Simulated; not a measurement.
# The vacancy V_O in ZnO (P6_3mc) at charge +2, part 2 of 2

Wanted: the geometry of V_O at charge +2 in ZnO (P6_3mc), and the states that it brings. We take a cell of 72 host atoms with 1 O taken out.

Plane-wave PAW DFT, r2SCAN; relaxation and single points of a defect supercell at fixed charge in a uniform background.

So far: The starting structure; Relaxing the atoms, r2SCAN.

## 3. Levels and charges at this geometry

Level of this step: plane-wave PAW DFT, r2SCAN; single point of a charged defect supercell on the structure relaxed with r2SCAN; PAW set soft_1.

The relaxed structure is kept and the sampling changed to a 2×2×2 shifted mesh. This run also reports how far each state near the gap is spread.

The sampling is now a 2×2×2 shifted mesh.

qp2.point/input.yaml reads:

```yaml
crystal:
  checkpoint: "../qp2.relax.run"
  host: checkpoint
total_charge: 2
basis:
  ecutwfc: 500
  xc_grid: 2
hamiltonian:
  xc: r2scan
  pseudopotentials: { kind: paw, paw: { folder: soft_1 } }
kpoints:
  mp_grid: { grid: [2, 2, 2], shift: [0.5, 0.5, 0.5] }
scf:
  occupations: { method: fermi_dirac, width: 0.01 }
  max_iter: 60
output:
  forces: true
  eigenvalues: true
  charged_corrections:
    epsilon: [5.3, 5.3, 5.34]
    static_epsilon: [10.07, 10.07, 10.93]
    defect_position: [0.555556, 0.444444, 0.439946]
  eigenstates: { localisation: true }
  populations: true
  band_densities: [{ bands: [v1, v1] }, { bands: [c1, c1] }]
  write_density: true
  write_potential: true
  volumetric_format: npy
checkpoint:
  read: "../qp2.relax.run"
  write: "../qp2.point.run"
  compress: false
  write_wavefunctions: false
  write_every: 100000
```

Launch:

```
$ dft run input.yaml --threads 4 --pin off --max-ram 15073MiB --backend cpu --events-out ev --progress --plain --runs-dir out
```

Numbers of over 12 decimals in the logs are rounded to 6 here.

What it wrote:

```text
[...]
crystal.checkpoint: the structure is that of <dir>, a `relax` run, at its step 7: its result, under r2scan at a charge of 2 e; 71 atoms read, 0 with a starting moment; crystal.structure_sha256 for this input is
[...]
Crystal: 71 atoms, lattice volume = 812.558 Å³
Basis set: ecut = 500 eV, 20719 PW (Γ), exchange–correlation on 144×144×150 points (8 copies of the dense FFT grid, shifted against one another)
Bands: 391, of which v1, the nominal top of the filled ones, is band 320 counted from 1 (319 counted from 0)
Symmetry: 1 space group operations
[...]
k-points: 4 of 8 (time reversal used)
[...]
SCF iter   8: F=-139663.283541 eV  HF=-139663.283541 eV  |F-HF|=3.64e-9  |Δ(HF+E_count)|=   2.16e-8  Δρ=1.04e-6  dr2=1.31e-8  dr2_τ=1.79e-10  ethr=1.56e-11  ⟨swp⟩=9.0  Hψ=9505  notcnv=0
SCF 1 converged in 8 iterations: F = -139663.283541 eV  dr2 = 1.31e-8
[...]
SCF converged after 8 iterations
Free energy (F): -139663.283541 eV
[...]
Internal energy: -139663.283541 eV  (E = F + TS)
E sigma→0 (E₀):  -139663.283541 eV
Fermi energy:    8.334035 eV
[...]
--- Forces (eV/Å), atoms counted from 1 ---
  atom   1  Zn    -0.01638691     0.00142531     0.00804793
  atom   2  Zn     0.00936285    -0.00894283     0.00550022
  [... 25 atoms left out ...]
  atom  28  O      0.01178522     0.01269740    -0.01554380
  [... 1 atom left out ...]
  atom  30  Zn     0.00274243    -0.00494144     0.00832120
  [... 2 atoms left out ...]
  atom  33  Zn     0.00338837     0.00043464    -0.00494693
  [... 1 atom left out ...]
  atom  35  O     -0.00374787    -0.00032003    -0.00540776
  [... 1 atom left out ...]
  atom  37  Zn     0.00673962    -0.00642239    -0.00559375
  [... 1 atom left out ...]
  atom  39  O      0.00635626    -0.00374645     0.00137522
  [... 19 atoms left out ...]
  atom  59  O     -0.00851083    -0.01521590    -0.01679218
  [... 1 atom left out ...]
  atom  61  Zn     0.00761995    -0.00166964     0.00889313
  [... 1 atom left out ...]
  atom  63  O      0.00824097    -0.00586993    -0.01096384
  [... 2 atoms left out ...]
  atom  66  O     -0.00526216    -0.01015895    -0.00715508
  [... 5 atoms left out ...]
  max |Σ_I F_I| component: 9.44e-3 eV/Å
[...]
F Makov-Payne    = n/a  (the rows are of the electrons' constant alone; dft place-levels tells what screens the charge)
[...]
--- Band table (eV) ---
[...]
[... further k-points left out ...]
--- Löwdin populations: 71 sites ---
  site symbol       q [e]
     0     Zn     10.4936
     1     Zn     10.4982
  [... 25 atoms left out ...]
    27      O      7.3055
  [... 1 atom left out ...]
    29     Zn     10.5593
  [... 2 atoms left out ...]
    32     Zn     10.5536
  [... 1 atom left out ...]
    34      O      7.3058
  [... 1 atom left out ...]
    36     Zn     10.5592
  [... 1 atom left out ...]
    38      O      7.3016
  [... 19 atoms left out ...]
    58      O      7.3055
  [... 1 atom left out ...]
    60     Zn     10.5594
  [... 1 atom left out ...]
    62      O      7.3016
  [... 2 atoms left out ...]
    65      O      7.3028
  [... 5 atoms left out ...]
  spilling = 0.009177 (of n_electrons = 640.000000)
--- Band densities, each state counted as filled ---
  window                                       electrons  max residual (eV)  cut levels
  bands: [v1, v1]                               2.000000             3.5e-9           0
  bands: [c1, c1]                               2.000000             1.6e-4           0
```

Wall time 3.3 min (4 threads of Arm Neoverse V2, shared host); peak memory 7 GiB.

Under r2SCAN at a 2×2×2 shifted mesh the largest force component on this structure is 0.02 eV/Å.

From eigenstates.tsv, first k-point; energies on the run's zero. The participation number counts the atoms that a state is spread over, of 71; bands count from 0.

| spin | band | energy (eV) | occupation | participation | largest share on | share |
| --- | --- | --- | --- | --- | --- | --- |
| both | 314 | 7.049 | 2.00 | 48.6 | O4 | 0.05 |
| both | 315 | 7.108 | 2.00 | 53.2 | O23 | 0.04 |
| both | 316 | 7.127 | 2.00 | 53.8 | O15 | 0.04 |
| both | 317 | 7.142 | 2.00 | 51.1 | O31 | 0.05 |
| both | 318 | 7.272 | 2.00 | 53.3 | O54 | 0.04 |
| both | 319 | 7.377 | 2.00 | 47.8 | O23 | 0.04 |
| both | 320 | 9.511 | 0.00 | 16.9 | Zn37 | 0.12 |
| both | 321 | 10.410 | 0.00 | 55.3 | Zn61 | 0.05 |
| both | 322 | 10.995 | 0.00 | 53.9 | Zn37 | 0.05 |
| both | 323 | 11.099 | 0.00 | 51.8 | Zn33 | 0.05 |
| both | 324 | 11.673 | 0.00 | 56.8 | Zn18 | 0.04 |

Under r2SCAN at the first k-point of a 2×2×2 shifted mesh, the highest filled state is spread over 48 of 71 atoms, and the lowest empty one, 2.13 eV above it, is spread over 17 of 71 atoms.

Valence electrons by atom (Löwdin), nearest atoms first, with the excess over far atoms of the same element, which can also hold differences between inequivalent host sites (the log counts sites from 0):

| atom | distance from the centre (Å) | electrons | excess |
| --- | --- | --- | --- |
| Zn61 | 2.27 | 10.559 | 0.056 |
| Zn30 | 2.27 | 10.559 | 0.056 |
| Zn37 | 2.28 | 10.559 | 0.056 |
| Zn33 | 2.31 | 10.554 | 0.050 |
| O35 | 3.13 | 7.306 | -0.008 |
| O59 | 3.13 | 7.306 | -0.009 |
| O28 | 3.14 | 7.306 | -0.009 |
| O39 | 3.16 | 7.302 | -0.012 |

Smooth density of the highest filled band in the ac plane at fractional y = 0.444, through the centre, with atoms of Zn and O within 0.45 Å of it.

Values in units of 1e-2 Å⁻³, 13 rows by 16 columns, each cell a mean:
```
0.1 0.1 1.2 5.0 2.6 0.2 0.0 0.3 2.8 2.8 0.4 0.0 0.1 2.3 4.9 1.4
0.0 0.0 0.2 0.3 0.4 0.1 0.0 0.1 0.2 0.1 0.1 0.0 0.1 0.4 0.3 0.3
0.0 0.0 0.1 1.2 0.4 0.0 0.0 0.0 0.4 0.5 0.0 0.0 0.0 0.2 1.2 0.1
0.1 0.2 0.1 2.1 0.6 0.1 0.1 0.0 0.5 0.6 0.0 0.1 0.1 0.4 2.2 0.2
0.1 0.1 0.0 0.0 0.0 0.0 0.1 0.0 0.0 0.0 0.0 0.1 0.1 0.0 0.0 0.0
0.0 0.0 0.0 0.0 0.0 0.0 0.0 0.0 0.0 0.0 0.0 0.0 0.0 0.0 0.0 0.0
0.0 0.0 0.0 0.1 0.1 0.0 0.0 0.0 0.0 0.0 0.0 0.0 0.0 0.1 0.1 0.0
0.0 0.0 0.1 0.5 0.2 0.0 0.0 0.0 0.0 0.0 0.0 0.0 0.0 0.2 0.5 0.1
0.0 0.0 0.0 0.0 0.0 0.0 0.0 0.0 0.0 0.0 0.0 0.0 0.0 0.0 0.0 0.0
0.1 0.1 0.4 4.3 1.3 0.1 0.1 0.0 0.5 0.6 0.0 0.1 0.1 0.9 4.5 0.5
0.3 0.4 0.1 0.3 0.1 0.2 0.3 0.1 0.9 1.2 0.1 0.2 0.2 0.1 0.3 0.1
0.0 0.0 0.0 0.0 0.0 0.0 0.0 0.0 0.0 0.0 0.0 0.0 0.0 0.0 0.0 0.0
0.1 0.1 0.1 0.1 0.1 0.1 0.1 0.1 0.1 0.1 0.1 0.1 0.1 0.1 0.0 0.1
```
Columns run along a (9.6 Å), rows up along c (10.3 Å). Atoms in or near the plane, at fractional coordinates: Zn at (0.22, 0.25), O at (0.22, 0.44), Zn at (0.22, 0.75), O at (0.22, 0.94), Zn at (0.56, 0.21), Zn at (0.56, 0.76), O at (0.56, 0.95), Zn at (0.89, 0.25), O at (0.89, 0.44), Zn at (0.89, 0.75), O at (0.89, 0.94).

Smooth density of the lowest empty band in the ac plane at fractional y = 0.444, through the centre, with atoms of Zn and O within 0.45 Å of it.

Ten steps, logarithmic in the rise over the least value, from '_' (0.01 × 1e-2 Å⁻³) to '@' (7.84 × 1e-2 Å⁻³), each cell a mean:
```
__..____::++**==..__..____..++++--____..____::++**==..
________::++**++::________::++**==__________--****==..
________..--==--____....____----::____..____..====::__
__________....__............______..........____..____
__________..::..::::::::::........::::::::::::..::....
__________--++::::::........::--........::::..==++::__
__________::--::....______________________....----..__
__________..::::..____..__..::::::____..____..::::..__
________..........____..::--======--..______........__
................::----==++********++++==--::::........
::--::::..______::++****##############**++==::____..::
--------::..--::..++**##%%%%%%%%%%%%%%##**==..--::..::
------====**%%%%====**##%%%%%%%%%%%%%%##++--**@@##++==
==----==**##@@@@++--**##%%%%%%%%%%%%##**++::##@@%%##++
--------====++++::--++**##%%%%%%%%%%##**==..==**====--
::::::::::..____..--==++**##%%%%####**++--::______..::
................::::--==++**********++--::::..........
______....--==::..____::==++**##++++--..__....--==::..
________..::--..________::==%%@@**--__________::--..__
__________..__..____________**##==________________..__
__________..........________::--..________..........__
__________..............____________................__
........________..::::::..__________..::::....________
..........::::..__..::..____::--..__..::::..__::::....
```
Columns run along a (9.6 Å), rows up along c (10.3 Å). Atoms in or near the plane, at fractional coordinates: Zn at (0.22, 0.25), O at (0.22, 0.44), Zn at (0.22, 0.75), O at (0.22, 0.94), Zn at (0.56, 0.21), Zn at (0.56, 0.76), O at (0.56, 0.95), Zn at (0.89, 0.25), O at (0.89, 0.44), Zn at (0.89, 0.75), O at (0.89, 0.94).

Electrostatic potential energy in the ac plane at fractional y = 0.444, through the centre, with atoms of Zn and O within 0.45 Å of it. With pseudopotentials it is smooth inside the atoms' cores, unlike the true potential.

Ten even steps from '_' (-52 eV) to '@' (12 eV), each cell a mean:
```
@@%%%%@@##----++@@@@%%%%@@##--::==%%@@%%%%@@##==--++@@
@@@@@@@@##--::==%%@@@@@@@@##--::==@@@@@@@@@@##--::==%%
@@@@@@@@@@****##@@@@@@@@@@@@##**%%@@@@@@@@@@@@****##@@
@@@@@@@@@@%%##%%@@@@@@@@@@@@####%%@@@@@@@@@@@@%%##%%@@
@@@@@@@@**::::==%%@@@@@@@@++::..--##@@@@@@@@**--::==##
@@@@@@%%--____..**@@@@@@%%--____..++@@@@@@%%==____..++
@@@@@@%%==..__::##@@@@@@@@++....--##@@@@@@@@++..__::**
@@@@@@@@%%**++##@@@@@@@@@@%%##**##@@@@@@@@@@%%**++##@@
@@@@@@@@@@@@@@@@@@@@@@@@@@@@@@@@@@@@@@@@@@@@@@@@@@@@@@
@@@@@@@@@@@@@@@@@@@@@@@@@@@@@@@@@@@@@@@@@@@@@@@@@@@@@@
@@@@@@@@@@@@@@@@@@@@@@@@@@@@@@@@@@@@@@@@@@@@@@@@@@@@@@
%%##%%@@@@%%%%@@@@@@@@@@@@@@@@@@@@@@@@@@@@@@@@%%%%@@@@
@@%%%%@@##==--++%%@@@@@@@@@@@@@@@@@@@@@@@@@@##----++@@
@@@@@@@@##--::==%%@@@@@@@@@@@@@@@@@@@@@@@@@@**--::==%%
@@@@@@@@@@**++##@@@@@@@@@@@@@@@@@@@@@@@@@@@@%%**++##@@
@@@@@@@@@@%%%%%%@@@@@@@@@@@@@@@@@@@@@@@@@@@@@@%%%%%%@@
@@@@@@@@**----++%%@@@@@@@@%%####%%@@@@@@@@@@##--::==##
@@@@@@%%--____..**@@@@@@@@**::..--##@@@@@@%%==____..++
@@@@@@%%==____::**@@@@@@%%--____..++@@@@@@%%++____..**
@@@@@@@@##++++**@@@@@@@@%%++..__::**@@@@@@@@%%++++**%%
@@@@@@@@@@@@@@@@@@@@@@@@@@%%****##@@@@@@@@@@@@@@@@@@@@
@@@@@@@@@@@@@@@@@@@@@@@@@@@@@@@@@@@@@@@@@@@@@@@@@@@@@@
@@@@@@@@@@@@@@@@@@@@@@@@@@@@@@@@@@@@@@@@@@@@@@@@@@@@@@
@@%%%%@@@@%%%%@@@@@@%%%%@@@@####%%@@@@%%%%@@@@%%%%@@@@
```
Columns run along a (9.6 Å; values clipped at the 3rd and 97th percentile), rows up along c (10.3 Å). Atoms in or near the plane, at fractional coordinates: Zn at (0.22, 0.25), O at (0.22, 0.44), Zn at (0.22, 0.75), O at (0.22, 0.94), Zn at (0.56, 0.21), Zn at (0.56, 0.76), O at (0.56, 0.95), Zn at (0.89, 0.25), O at (0.89, 0.44), Zn at (0.89, 0.75), O at (0.89, 0.94).

From the caveats of place-levels on the r2SCAN run of this state at a 2×2×2 shifted mesh, each cut to its opening words:

- charge +2: it parts from the run at its places by a charge that spreads by about 1.8 Å along one vector (1.4 Å or more is wide), by its potential at epsilon [5.3, 5.3, [...]
- charge +2: its alignment with the host at atomic sites is doubtful: the mean over the far sites moves by -0.0731 eV from their farther parts to their nearer, more than [...]

## 4. What came out

```yaml
charge: +2
total_moment: none, the run has no spin polarisation
energy_gained_in_the_first_finished_relaxation_of_this_state_as_set_up: 2.39 eV, from the randomly displaced start
largest_displacement_from_the_ideal_sites: 0.37 Å
atoms_nearest_to_the_centre: Zn 2.27, Zn 2.27, Zn 2.28, Zn 2.31, O 3.13, O 3.13, O 3.14, O 3.16, O 3.17, O 3.17, O 3.17, O 3.17, O 3.17, O 3.17 Å
highest_filled_state_at_the_first_k_point: spread over 48 of 71 atoms
lowest_empty_state_at_the_first_k_point: 2.13 eV above it, spread over 17 of 71 atoms
```

In words: At charge +2 the cell relaxes by 2.39 eV from its start (a figure that depends in part on that start) in its first finished relaxation; after the last one (r2SCAN) atoms stand up to 0.37 Å from the ideal sites; at the first k-point the highest filled state is spread over 48 of 71 atoms and the lowest empty one lies 2.13 eV above it. place-levels (r2SCAN) holds charge +2 at 0 μB, and puts (+2/+1) at 0.39 eV (no change of the lowest state) above the valence top, with a gap of 1.30 eV. The energy fell by 2.387 eV from the randomly displaced start; against the sites as typed, Zn33 ends farthest off, by 0.37 Å, once the mean shift is taken out. Against a neutral run at the same places, place-levels reads the difference in charge as wide (1.78 Å where it is widest against the cell, wide from 1.43 Å); the carrier so read can be that of either run. What this leaves open: r2SCAN makes the gap too small and tends to spread out bound carriers.

[Logs are printed without paths, hosts, clocks, repeated set-up lines and the standing remarks that a program may print on its own settings, such as how far it seeks lower states.]

[Hosts, paths, dates, database ids (printed as entryN), source tags and the programs' standing remarks are cut or masked in the printed files.]

[A defect's name tells the site on which it was built; relaxed atoms can leave that site.]

[For some hosts the program warned that the k-mesh of the response run may be too coarse for force constants and the static dielectric constant; such warnings are not shown here.]
